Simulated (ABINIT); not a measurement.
Related calculations, starting from WS2 (Tungstenite).

```
W S
1.0
     1.57900    0.91164    6.16333
    -1.57900    0.91164    6.16333
     0.00000   -1.82327    6.16333
W S
1 2
Cartesian
  0.0000 0.0000 0.0000
  0.0000 0.0000 4.6170
  0.0000 0.0000 7.7473
```

The cell and positions come from the Crystallography Open Database and are kept as given unless a step says otherwise. Spin-orbit coupling is left out unless a run names it.

G0W0 on LDA (4×4×4 mesh, Godby-Needs plasmon pole), bands and screening cutoff raised together. Program: ABINIT 10.8.3.

```csv
run,1000 / bands,G0W0 gap (eV)
"445 bands, screening to 292.8 eV",2.247,1.885
"304 bands, screening to 225.3 eV",3.289,1.876
"137 bands, screening to 127.6 eV",7.299,1.844
"91 bands, screening to 93.9 eV",10.99,1.834
```

Fit the values against 1000 / bands by a straight line and predict the withheld run, 202 bands, screening to 169 eV (1000 / bands = 4.95). How good is the prediction?

Least squares: the means are x = 5.956 and y = 1.860 eV; Σ(x − x̄)(y − ȳ) = -0.2877 and Σ(x − x̄)² = 48, so the slope is -0.005994.

G0W0: 1.895 −0.00599 x eV, with an r.m.s. residual of 0.005 eV. It predicts 1.866 eV; the run gave 1.867 eV, a miss of +0.001 eV, 2 % of the range of the series. The prediction is good.

The intercept estimates the gap at the basis limit on this mesh.

Limits: not at the basis limit; no spin-orbit coupling.

Wall times in the study that this comes from, which may hold more runs than are used here (ABINIT, LDA, WS2, 3 atoms, cutoff 29 Ha), all on 4 MPI ranks of Arm Neoverse V1, shared host:

| run | k-mesh | bands | screening cutoff | frequencies | wall time |
| --- | --- | --- | --- | --- | --- |
| SCF | 8×8×8 | – | – | – | 85 s |
| states at fixed density | 4×4×4 | 649 | – | – | 97 s |
| screening | 4×4×4 | 91 | 3.5 Ha | plasmon pole | 2.1 min |
| G0W0 self-energy | 4×4×4 | 91 | 3.5 Ha | plasmon pole | 24 s |
| screening | 4×4×4 | 137 | 4.7 Ha | plasmon pole | 4.9 min |
| G0W0 self-energy | 4×4×4 | 137 | 4.7 Ha | plasmon pole | 49 s |
| screening | 4×4×4 | 202 | 6.2 Ha | plasmon pole | 8.2 min |
| G0W0 self-energy | 4×4×4 | 202 | 6.2 Ha | plasmon pole | 2.1 min |
| screening | 4×4×4 | 304 | 8.3 Ha | plasmon pole | 14 min |
| G0W0 self-energy | 4×4×4 | 304 | 8.3 Ha | plasmon pole | 5.1 min |
| screening | 4×4×4 | 445 | 10.8 Ha | plasmon pole | 34 min |
| G0W0 self-energy | 4×4×4 | 445 | 10.8 Ha | plasmon pole | 16 min |

Each time is that of one step. Some steps read the files of earlier runs, which need not all be listed here.

[Paths, hosts, dates, memory and timing lines, banners, echoed tables and standing remarks are left out of the program output.]

[Logs are printed without paths, hosts, clocks, repeated set-up lines and the standing remarks that a program may print on its own settings, such as how far it seeks lower states.]

[Runs of the session that timed out or met a known fault of the program may be left out.]

[Hosts, paths, dates, database ids (printed as entryN), source tags and the programs' standing remarks are cut or masked in the printed files.]

[G0W0 gaps are taken among the corrected bands and points alone; a level outside them can change the order at an edge.]

[Where the unnamed code stands beside ABINIT at settings called matched, ABINIT's density can come from a denser mesh and the files from another edition; pairs whose starting gaps differed by over 0.03 eV were left out, so agreement reads better than it is.]
